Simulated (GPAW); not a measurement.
# C K ELNES/XANES of TaC (Fm-3m) from DFT, part 2 of 3

Aim: the dependence of the C K near-edge features of TaC (Fm-3m) on volume.

GPAW 26.7.0; X-ray absorption from dipole matrix elements to empty bands, plane-wave PAW LDA.

So far. Step 2 (Ground state of the crystal): The mesh shows no gap, so the system is treated as a metal and the core electron is put at the Fermi level (neutral cell).

The database entry behind the starting cell differs from later determinations by our own check (0.1 to 0.3 % short, probably kX units), so it need not match the best structure at ambient conditions.

## (4) Spectrum with XCH, C atom 2

The holes are 5.4 Å apart. In GPAW the data set carries the hole's charge, so charge=0 means a charged cell and charge=-1 a neutral one. The excited electron is kept in the cell, where it fills the lowest empty states and screens the hole. After the field has converged, empty bands are computed with the density fixed and the dipole matrix elements are summed.

The absorber has 6 Ta at 2.22 Å (octahedral, site symmetry m-3m).

xas.py

```python
import numpy as np
from ase import Atoms
from ase.parallel import parprint, paropen
from gpaw import GPAW, PW, FermiDirac, Mixer, MixerDif, setup_paths
from gpaw.test import gen
setup_paths.insert(0, '.')
gen('C', name='fch1s', xcname='LDA', corehole=(1, 0, 1), write_xml=True)
from gpaw.mpi import world
world.barrier()

atoms = Atoms('Ta6C6',
    cell=[[2.223, 4.446, 2.223],
     [4.446, -2.223, -2.223],
     [-2.223, 4.446, -2.223]],
    scaled_positions=[[0, 0, 0],
     [0.5, 0.33333333, 0.16666667],
     [0, 0.66666667, 0.33333333],
     [0, 0.33333333, 0.66666667],
     [0.5, 0.66666667, 0.83333333],
     [0.5, 0, 0.5],
     [0.75, 0, 0.75],
     [0.25, 0.33333333, 0.91666667],
     [0.75, 0.66666667, 0.08333333],
     [0.75, 0.33333333, 0.41666667],
     [0.25, 0.66666667, 0.58333333],
     [0.25, 0, 0.25]],
    pbc=True)
atoms.calc = calc = GPAW(legacy_gpaw=True, mode=PW(430), xc='LDA', setups={6: 'fch1s'},
    kpts={'size': (4, 4, 4), 'gamma': True}, occupations=FermiDirac(0.1),
    charge=-1, mixer=Mixer(0.1, 5, 50), maxiter=150,
    convergence={'density': 0.0001}, txt='scf.txt')
energy = atoms.get_potential_energy() + calc.get_reference_energy()
ef = calc.get_fermi_level()
out = dict(energy=energy, fermi=ef, forces=atoms.get_forces().tolist())
parprint(f'all-electron energy {energy:.4f} eV, Fermi level {ef:.4f} eV')
ev = np.array([[calc.get_eigenvalues(k, s) for k in range(len(calc.get_ibz_k_points()))] for s in range(calc.get_number_of_spins())])
out['homo'], out['lumo'], out['counts'] = ev[ev < ef].max(), ev[ev > ef].min(), sorted(set((ev < ef).sum((0, 2)).tolist()))
out['filled'] = (ev[:, 0] < ef).sum(1).tolist()

from ase.units import Ha
from gpaw.xas import dipole_matrix_elements
nb = int(calc.get_number_of_electrons() / 2) + 111
top, nb = nb, nb + 8 + nb // 12
nscf = calc.fixed_density(kpts={'size': (5, 5, 5), 'gamma': True}, nbands=nb,
    convergence={'bands': top, 'eigenstates': 1e-5}, maxiter=60, txt='nscf.txt')
cell = atoms.cell.array
ops = [cell.T @ U.T @ np.linalg.inv(cell.T) for U in nscf.wfs.kd.symmetry.op_scc]
E = np.arange(-6, 34, 0.1)
fwhm = np.interp(E, [4, 25], [0.9, 3.5])
Y, X, zero, highest = 0, 0, 1e9, 1e9
for spin in range(nscf.get_number_of_spins()):
    wfs = nscf.wfs
    A = dipole_matrix_elements(wfs.setups[6])
    eps = np.zeros((wfs.kd.nibzkpts, nb))
    d = np.zeros((3, A.shape[1], wfs.kd.nibzkpts, nb), complex)
    for kpt in wfs.kpt_u:
        if kpt.s == spin and 6 in kpt.P_ani:
            eps[kpt.k] = kpt.eps_n * Ha
            d[:, :, kpt.k] = (kpt.weight * wfs.nspins / 2) ** 0.5 * np.inner(A, kpt.P_ani[6])
    world.sum(eps)
    world.sum(d)
    T = np.einsum('amkn,bmkn->abkn', d, d.conj()).real
    T = sum(np.einsum('ai,ijkn,bj->abkn', R, T, R) for R in ops) / len(ops)
    empty = eps > ef
    zero, highest = min(zero, eps[empty].min()), min(highest, eps[:, top - 1].min())
    lines = [(eps, T, empty)] if spin == 0 else lines + [(eps, T, empty)]
for eps, T, empty in lines:
    f = np.einsum('aakn->akn', T).reshape(3, -1)
    x = eps.ravel() - zero
    w = np.interp(x, E, fwhm) / 2.35482
    g = np.exp(-0.5 * ((E[:, None] - x) / w) ** 2) / (w * (2 * np.pi) ** 0.5)
    Y = Y + (f * empty.ravel()) @ g.T
    X = X + (f * ~empty.ravel()) @ g.T
out.update(E=E.round(2).tolist(), xas=Y.tolist(), xes=X.tolist(), zero=zero, valid=highest - zero, nk=len(eps), nb=nb)
for i in range(0, len(E), 10):
    parprint(f'{E[i]:7.2f}', *(f'{v:10.3e}' for v in Y[:, i]))
import json
with paropen('out.json', 'w') as f:
    json.dump(out, f)
```

Command:

```bash
$ OMP_NUM_THREADS=1 mpirun -n 2 gpaw python xas.py
```

Numbers of over 12 decimals in the logs are rounded to 6 here.

Log:

```text
Input parameters:
  charge: -1
  convergence: {density: 0.0001}
  kpts: {gamma: True,
         size: (4, 4, 4)}
  maxiter: 150
  mixer: {backend: pulay,
          beta: 0.1,
          method: separate,
          nmaxold: 5,
          weight: 50}
  mode: {ecut: 430.0,
         name: pw}
  occupations: {fixmagmom: False,
                name: fermi-dirac,
                width: 0.1}
  setups: {6: fch1s}

Initialize ...

[... PAW data sets ...]

Reference energy: -2549345.241717  # eV

Spin-paired calculation

[... convergence settings ...]
Symmetries present (total): 2
  [... symmetry matrices ...]

64 k-points: 4 x 4 x 4 Monkhorst-Pack grid + [1/8,1/8,1/8]
24 k-points in the irreducible part of the Brillouin zone
       k-points in crystal coordinates                weights
   0:     0.00000000    0.00000000    0.00000000          1/64
   1:     0.00000000    0.25000000   -0.25000000          4/64
   2:     0.00000000    0.25000000    0.00000000          2/64
   3:     0.00000000    0.25000000    0.50000000          2/64
   4:     0.00000000    0.50000000    0.00000000          1/64
   5:     0.00000000    0.50000000    0.25000000          4/64
   6:     0.00000000    0.50000000    0.50000000          2/64
   7:     0.25000000   -0.25000000    0.50000000          2/64
   8:     0.25000000    0.00000000    0.00000000          2/64
   9:     0.25000000    0.00000000    0.25000000          4/64
          ...
  23:     0.50000000    0.50000000    0.50000000          2/64

Wave functions: Plane wave expansion
  Cutoff energy: 430.000 eV
  Number of coefficients (min, max): 2652, 2687
  Pulay-stress correction: 0.000000 eV/Ang^3 (de/decut=0.000000)
  Using FFTW library
  Wavefunction extrapolation:
    Improved wavefunction reuse through dual PAW basis

Occupation numbers: Fermi-Dirac:
  width: 0.1000  # eV

Eigensolver
   Davidson(niter=2)

Densities:
  Coarse grid: 27*27*27 grid
  Fine grid: 54*54*54 grid
  Total Charge: 0.000000

Density mixing:
  Method: separate
  Backend: pulay
  Linear mixing parameter: 0.1
  old densities: 5
  Width of damping distribution: 1.1
  Damping of long wavelength oscillations: 50

[... Hamiltonian set-up ...]
Number of atoms: 12
Number of atomic orbitals: 102
Number of bands in calculation: 66
Number of valence electrons: 103
Bands to converge: occupied

... initialized

Initializing position-dependent things.

Density initialized from atomic densities
Creating initial wave functions:
  66 bands from LCAO basis set

            C
          Ta    C

         C    Ta    C
       Ta C     Ta

         Ta   C
             Ta

Atomic positions and initial magnetic moments

Positions:
   0 Ta     0.000000    0.000000    0.000000    ( 0.0000,  0.0000,  0.0000)
   1 Ta     2.223000    2.223000    0.000000    ( 0.0000,  0.0000,  0.0000)
   2 Ta     2.223000   -0.000000   -2.223000    ( 0.0000,  0.0000,  0.0000)
   3 Ta    -0.000000    2.223000   -2.223000    ( 0.0000,  0.0000,  0.0000)
   4 Ta     2.223000    4.446000   -2.223000    ( 0.0000,  0.0000,  0.0000)
   5 Ta     0.000000    4.446000    0.000000    ( 0.0000,  0.0000,  0.0000)
   6 C      0.000000    6.669000    0.000000    ( 0.0000,  0.0000,  0.0000)
   7 C     -0.000000    4.446000   -2.223000    ( 0.0000,  0.0000,  0.0000)
   8 C      4.446000    2.223000   -0.000000    ( 0.0000,  0.0000,  0.0000)
   9 C      2.223000    4.446000   -0.000000    ( 0.0000,  0.0000,  0.0000)
  10 C      2.223000    2.223000   -2.223000    ( 0.0000,  0.0000,  0.0000)
  11 C      0.000000    2.223000    0.000000    ( 0.0000,  0.0000,  0.0000)

Unit cell:
           periodic     x           y           z      points  spacing
  1. axis:    yes    2.223000    4.446000    2.223000    27     0.1901
  2. axis:    yes    4.446000   -2.223000   -2.223000    27     0.1747
  3. axis:    yes   -2.223000    4.446000   -2.223000    27     0.1670

  Lengths:   5.445216   5.445216   5.445216
  Angles:  120.000000  70.528779  99.594068

Effective grid spacing dv^(1/3) = 0.1885

iter:   1  -169.135677
iter:   2  -159.066387   -0.65  -0.92
iter:   3  -149.575963   +0.09  -1.03
iter:   4  -149.750063   -1.07  -1.46
iter:   5  -149.832463   -1.74  -1.48
iter:   6  -150.031281   -0.92  -1.55
iter:   7  -149.719375   -2.02  -1.99
iter:   8  -149.717111   -3.03  -2.48
iter:   9  -149.711150c  -3.14  -2.58
iter:  10  -149.709453c  -3.29  -2.98
iter:  11  -149.708674c  -4.25  -3.20
iter:  12  -149.708565c  -5.13  -3.43
iter:  13  -149.708517c  -5.36  -3.51
iter:  14  -149.708486c  -5.71  -3.64
iter:  15  -149.708520c  -5.89  -3.74
iter:  16  -149.708503c  -6.07  -3.97
iter:  17  -149.708489c  -6.67  -4.26c
iter:  18  -149.708489c  -6.97  -4.46c
iter:  19  -149.708492c  -7.61c -4.65c

Converged after 19 iterations.

Dipole moment: (0.000843, 0.105483, 0.000843) |e|*Ang

Energy contributions relative to reference atoms: (reference = -2549345.241717)

Kinetic:       +109.942935
Potential:     -120.485871
External:        +0.000000
XC:            -137.711823
Entropy (-ST):   -0.145526
Local:           -1.380970
SIC:             +0.000000
--------------------------
Free energy:   -149.781254
Extrapolated:  -149.708492

Showing only first 2 kpts
 Kpt  Band  Eigenvalues  Occupancy
  0    49     12.93735    1.99996
  0    50     12.98806    1.99994
  0    51     14.30551    0.12208
  0    52     14.45816    0.02786

  1    49     13.74608    1.89177
  1    50     13.87858    1.64578
  1    51     13.99215    1.19752
[...]
Fermi level: 14.03218

No gap
No difference between direct/indirect transitions

Forces in eV/Ang:
  0 Ta    0.01927    0.83324    0.01927
  1 Ta    0.07218    0.06305   -0.78467
  2 Ta   -0.07219   -0.06305    0.78467
  3 Ta    0.78467   -0.06305   -0.07219
  4 Ta   -0.78467    0.06305    0.07218
  5 Ta   -0.01927   -0.83323   -0.01927
  6 C    -0.00032   -0.00041   -0.00032
  7 C     0.07830    0.00009   -0.07817
  8 C     0.00378   -0.00009   -0.00392
  9 C    -0.00392   -0.00009    0.00378
 10 C    -0.07817    0.00009    0.07830
 11 C     0.00007    0.00009    0.00007
Scalar-relativistic atomic LDA calculation for C (Carbon, Z=6)
Core hole in 1s state (1s occupation: 1.0)
300 radial gridpoints.
|------------------------------------------------|
|------------------------------------------------|
[... the atom generator's iteration count ...]

Energy contributions:
-------------------------
Kinetic:      +26.191319
XC:            -3.250568
Potential:    -49.301465
-------------------------
Total:        -26.360713

state      eigenvalue         ekin         rmax
-----------------------------------------------
1s^1.0 :   -12.242791    17.075241        0.169
2s^2.0 :    -1.088966     2.357774        1.067
2p^2.0 :    -0.788324     2.200265        0.916
-----------------------------------------------
(units: Bohr and Hartree)

Generating PAW setup
Kinetic energy of the core from tauc = 17.083225
Cutoffs:
rc(s)=1.200
rc(p)=1.200
rc(d)=1.200
rc(vbar)=1.080
rc(comp)=1.200
rc(nct)=1.200

Kinetic energy of the core states: 17.075241
Charge: 1.0
Core electrons: 1.0
Valence electrons: 4.0
Pseudo-core charge: 0.009839
Shape function alpha=6.944
Pseudo-electron charge 3.948111
state    eigenvalue         norm
--------------------------------
2s(2) :    -1.088966     1.079442
*s    :    -0.088966
2p(2) :    -0.788324     0.889693
*p    :     0.211676
*d    :     0.000000
--------------------------------

Diagonalizing with gridspacing h=0.050

state   all-electron     PAW
-------------------------------
2s:      -1.088966    -1.089850
2p:      -0.788324    -0.789871
*d:                   -0.068511
*f:                   -0.014334
-------------------------------
all-electron energy -2549494.9502 eV, Fermi level 14.0322 eV
[...]
31.00  2.307e-04  2.290e-04  2.307e-04
  32.00  1.634e-04  1.584e-04  1.634e-04
  33.00  1.147e-04  1.107e-04  1.147e-04
```

The job ended after 6.1 min (2 MPI ranks of Arm Neoverse V1, shared host; peak memory 0.56 GiB; 12 min of CPU time).

The C K spectrum, C atom 2, excited-electron core hole (neutral cell) (energy from the lowest empty level; intensity scaled to a mean of 1 over the first 20 eV):

```tsv
E (eV)	intensity
-2.0	0.00
-1.5	0.00
-1.0	0.01
-0.5	0.11
0.0	0.52
0.5	0.92
1.0	1.13
1.5	1.31
2.0	1.51
2.5	1.70
3.0	1.82
3.5	1.43
4.0	0.86
4.5	0.74
5.0	0.79
5.5	0.81
6.0	0.90
6.5	1.08
7.0	1.29
7.5	1.45
8.0	1.67
8.5	1.93
9.0	1.97
9.5	1.78
10.0	1.54
10.5	1.45
11.0	1.50
11.5	1.49
12.0	1.34
12.5	1.10
13.0	0.89
13.5	0.71
14.0	0.58
14.5	0.48
15.0	0.44
15.5	0.43
16.0	0.44
16.5	0.43
17.0	0.38
17.5	0.31
18.0	0.24
18.5	0.20
19.0	0.19
19.5	0.22
20.0	0.26
20.5	0.29
21.0	0.31
21.5	0.31
22.0	0.31
22.5	0.32
23.0	0.34
23.5	0.39
24.0	0.45
24.5	0.50
25.0	0.55
25.5	0.60
26.0	0.66
26.5	0.73
27.0	0.83
27.5	0.95
28.0	1.08
28.5	1.18
29.0	1.24
29.5	1.24
30.0	1.19
30.5	1.08
31.0	0.94
31.5	0.80
32.0	0.66
```

Main maxima below 24 eV (height): 2.9 eV (1.83), 8.8 eV (1.99) and 11.3 eV (1.51). A K edge sees empty p states; the first features are C p mixed into the empty d states of the Ta neighbours, and the broad ones above probably into the cations' higher empty bands.

The total-energy difference is 286.28 eV. One term is added: -6.67 eV, since the hole is spin-paired here and a spin-polarised one costs that much less in the free atom (computed apart). The photon energy is then 279.61 eV. The functional leaves an error in such absolute values: in the free atom LDA prices this hole 2.9 eV below PBE (computed apart), and PBE is itself good to a few eV.

## (5) Supercell without a hole, the energy reference

The cell changes for the next run, so it gets a reference energy of its own.

The cell differs from the one that the last finished run ended in (a 5.445 → 5.390 Å, b 5.445 → 5.390 Å, c 5.445 → 5.390 Å).

scf.py

```python
import numpy as np
from ase import Atoms
from ase.parallel import parprint, paropen
from gpaw import GPAW, PW, FermiDirac, Mixer, MixerDif, setup_paths
from gpaw.test import gen
setup_paths.insert(0, '.')
gen('C', name='nch1s', xcname='LDA', corehole=(1, 0, 0), write_xml=True)
from gpaw.mpi import world
world.barrier()

atoms = Atoms('Ta6C6',
    cell=[[2.20054392, 4.40108784, 2.20054392],
     [4.40108784, -2.20054392, -2.20054392],
     [-2.20054392, 4.40108784, -2.20054392]],
    scaled_positions=[[0, 0, 0],
     [0.5, 0.33333333, 0.16666667],
     [0, 0.66666667, 0.33333333],
     [0, 0.33333333, 0.66666667],
     [0.5, 0.66666667, 0.83333333],
     [0.5, 0, 0.5],
     [0.75, 0, 0.75],
     [0.25, 0.33333333, 0.91666667],
     [0.75, 0.66666667, 0.08333333],
     [0.75, 0.33333333, 0.41666667],
     [0.25, 0.66666667, 0.58333333],
     [0.25, 0, 0.25]],
    pbc=True)
atoms.calc = calc = GPAW(legacy_gpaw=True, mode=PW(430), xc='LDA', setups={6: 'nch1s'},
    kpts={'size': (4, 4, 4), 'gamma': True}, occupations=FermiDirac(0.1),
    charge=0, mixer=Mixer(0.1, 5, 50), maxiter=150,
    convergence={'density': 0.0001}, txt='scf.txt')
energy = atoms.get_potential_energy() + calc.get_reference_energy()
ef = calc.get_fermi_level()
out = dict(energy=energy, fermi=ef, forces=atoms.get_forces().tolist())
parprint(f'all-electron energy {energy:.4f} eV, Fermi level {ef:.4f} eV')
ev = np.array([[calc.get_eigenvalues(k, s) for k in range(len(calc.get_ibz_k_points()))] for s in range(calc.get_number_of_spins())])
out['homo'], out['lumo'], out['counts'] = ev[ev < ef].max(), ev[ev > ef].min(), sorted(set((ev < ef).sum((0, 2)).tolist()))
out['filled'] = (ev[:, 0] < ef).sum(1).tolist()
import json
with paropen('out.json', 'w') as f:
    json.dump(out, f)
```

Command:

```bash
$ OMP_NUM_THREADS=1 mpirun -n 2 gpaw python scf.py
```

Log:

```text
Input parameters:
  convergence: {density: 0.0001}
  kpts: {gamma: True,
         size: (4, 4, 4)}
  maxiter: 150
  mixer: {backend: pulay,
          beta: 0.1,
          method: separate,
          nmaxold: 5,
          weight: 50}
  mode: {ecut: 430.0,
         name: pw}
  occupations: {fixmagmom: False,
                name: fermi-dirac,
                width: 0.1}
  setups: {6: nch1s}

Initialize ...

[...]
2s(2) :    -0.501207     1.045313
*s    :     0.498793
2p(2) :    -0.198967     0.954320
*p    :     0.801033
*d    :     0.000000
--------------------------------

Diagonalizing with gridspacing h=0.050

state   all-electron     PAW
-------------------------------
2s:      -0.501207    -0.501829
2p:      -0.198967    -0.199729
*d:                    0.045938
*f:                    0.074849
-------------------------------
all-electron energy -2549781.2999 eV, Fermi level 14.4001 eV
[key lines of the parts left out:]
Converged after 21 iterations.
Dipole moment: (-0.000000, 0.000000, 0.000000) |e|*Ang
Free energy:   -134.615887
Fermi level: 14.40013
```

It took 1.7 min on 2 MPI ranks; peak memory 0.3 GiB; 3.4 min of CPU time.

Reference energy: -2549781.300 eV with the cores included.

## (6) Spectrum with XCH, C atom 2

Shorter bonds are expected to push antibonding states and scattering resonances up, and longer ones down; the cell is scaled to test that.

Changed against the first core-hole run: volume scale from 1 to 0.97.

xas.py: that of step 4 with these lines changed.

```diff
@@ -11,5 +11,5 @@
 atoms = Atoms('Ta6C6',
-    cell=[[2.223, 4.446, 2.223],
-     [4.446, -2.223, -2.223],
-     [-2.223, 4.446, -2.223]],
+    cell=[[2.20054392, 4.40108784, 2.20054392],
+     [4.40108784, -2.20054392, -2.20054392],
+     [-2.20054392, 4.40108784, -2.20054392]],
     scaled_positions=[[0, 0, 0],
@@ -41,3 +41,3 @@
 from gpaw.xas import dipole_matrix_elements
-nb = int(calc.get_number_of_electrons() / 2) + 111
+nb = int(calc.get_number_of_electrons() / 2) + 109
 top, nb = nb, nb + 8 + nb // 12
```

Command:

```bash
$ OMP_NUM_THREADS=1 mpirun -n 2 gpaw python xas.py
```

Log:

```text
Input parameters:
  charge: -1
  convergence: {density: 0.0001}
  kpts: {gamma: True,
         size: (4, 4, 4)}
  maxiter: 150
  mixer: {backend: pulay,
          beta: 0.1,
          method: separate,
          nmaxold: 5,
          weight: 50}
  mode: {ecut: 430.0,
         name: pw}
  occupations: {fixmagmom: False,
                name: fermi-dirac,
                width: 0.1}
  setups: {6: fch1s}

Initialize ...

[...]
*p    :     0.211676
*d    :     0.000000
--------------------------------

Diagonalizing with gridspacing h=0.050

state   all-electron     PAW
-------------------------------
2s:      -1.088966    -1.089850
2p:      -0.788324    -0.789871
*d:                   -0.068511
*f:                   -0.014334
-------------------------------
all-electron energy -2549495.0659 eV, Fermi level 14.5267 eV
[...]
32.00  2.048e-04  2.017e-04  2.048e-04
  33.00  1.446e-04  1.396e-04  1.446e-04
[key lines of the parts left out:]
Converged after 19 iterations.
Dipole moment: (0.000235, 0.104901, 0.000235) |e|*Ang
Free energy:   -149.894965
Fermi level: 14.52668
```

Run time: 6 min. Hardware: 2 MPI ranks; peak memory 0.55 GiB; 12 min of CPU time.

```tsv
E (eV)	first run	this run
-2.0	0.00	0.00
-1.0	0.01	0.01
0.0	0.52	0.51
1.0	1.13	1.09
2.0	1.51	1.45
3.0	1.82	1.80
4.0	0.86	1.00
5.0	0.79	0.75
6.0	0.90	0.81
7.0	1.29	1.14
8.0	1.67	1.48
9.0	1.97	1.95
10.0	1.54	1.70
11.0	1.50	1.43
12.0	1.34	1.42
13.0	0.89	1.04
14.0	0.58	0.69
15.0	0.44	0.47
16.0	0.44	0.42
17.0	0.38	0.41
18.0	0.24	0.29
19.0	0.19	0.19
20.0	0.26	0.22
21.0	0.31	0.29
22.0	0.31	0.31
23.0	0.34	0.32
24.0	0.45	0.39
25.0	0.55	0.49
26.0	0.66	0.59
27.0	0.83	0.71
28.0	1.08	0.92
29.0	1.24	1.15
30.0	1.19	1.23
31.0	0.94	1.10
32.0	0.66	0.83
```

The scaled spectrum changes by 8 % r.m.s. The highest intensity below 16 eV goes from 8.8 eV (1.99) to 9.2 eV (1.97).

The photon energy of the zero moves by -0.05 eV.

## (7) Supercell without a hole, the energy reference

The cell changes for the next run, so it gets a reference energy of its own.

The cell differs from the one that the last finished run ended in (a 5.390 → 5.552 Å, b 5.390 → 5.552 Å, c 5.390 → 5.552 Å).

scf.py: that of step 5 with these lines changed.

```diff
@@ -11,5 +11,5 @@
 atoms = Atoms('Ta6C6',
-    cell=[[2.20054392, 4.40108784, 2.20054392],
-     [4.40108784, -2.20054392, -2.20054392],
-     [-2.20054392, 4.40108784, -2.20054392]],
+    cell=[[2.2665993, 4.53319861, 2.2665993],
+     [4.53319861, -2.2665993, -2.2665993],
+     [-2.2665993, 4.53319861, -2.2665993]],
     scaled_positions=[[0, 0, 0],
```

Command:

```bash
$ OMP_NUM_THREADS=1 mpirun -n 2 gpaw python scf.py
```

Log:

```text
Input parameters:
  convergence: {density: 0.0001}
  kpts: {gamma: True,
         size: (4, 4, 4)}
  maxiter: 150
  mixer: {backend: pulay,
          beta: 0.1,
          method: separate,
          nmaxold: 5,
          weight: 50}
  mode: {ecut: 430.0,
         name: pw}
  occupations: {fixmagmom: False,
                name: fermi-dirac,
                width: 0.1}
  setups: {6: nch1s}

Initialize ...

[...]
2s(2) :    -0.501207     1.045313
*s    :     0.498793
2p(2) :    -0.198967     0.954320
*p    :     0.801033
*d    :     0.000000
--------------------------------

Diagonalizing with gridspacing h=0.050

state   all-electron     PAW
-------------------------------
2s:      -0.501207    -0.501829
2p:      -0.198967    -0.199729
*d:                    0.045938
*f:                    0.074849
-------------------------------
all-electron energy -2549780.4040 eV, Fermi level 12.9954 eV
[key lines of the parts left out:]
Converged after 20 iterations.
Dipole moment: (0.000000, -0.000000, -0.000000) |e|*Ang
Free energy:   -133.726906
Fermi level: 12.99542
```

The job ended after 2.4 min (2 MPI ranks; peak memory 0.34 GiB; 4.8 min of CPU time).

Reference energy: -2549780.404 eV with the cores included.

[end of part 2 of 3]

[Banner, clock and machine lines of the logs are left out without a mark of their own.]

[Logs are printed without paths, hosts, clocks, repeated set-up lines and the standing remarks that a program may print on its own settings, such as how far it seeks lower states.]

[Hosts, paths, dates, database ids (printed as entryN), source tags and the programs' standing remarks are cut or masked in the printed files.]

[Lists of maxima count a maximum above −3 eV only where it reaches 4 % of the highest in the window and stands out from its surroundings by 2 % of it (1.5 % where it reaches 55 %); shoulders and weaker maxima are passed over, and of the rest the first, up to two pre-edge ones and the few strongest are named.]
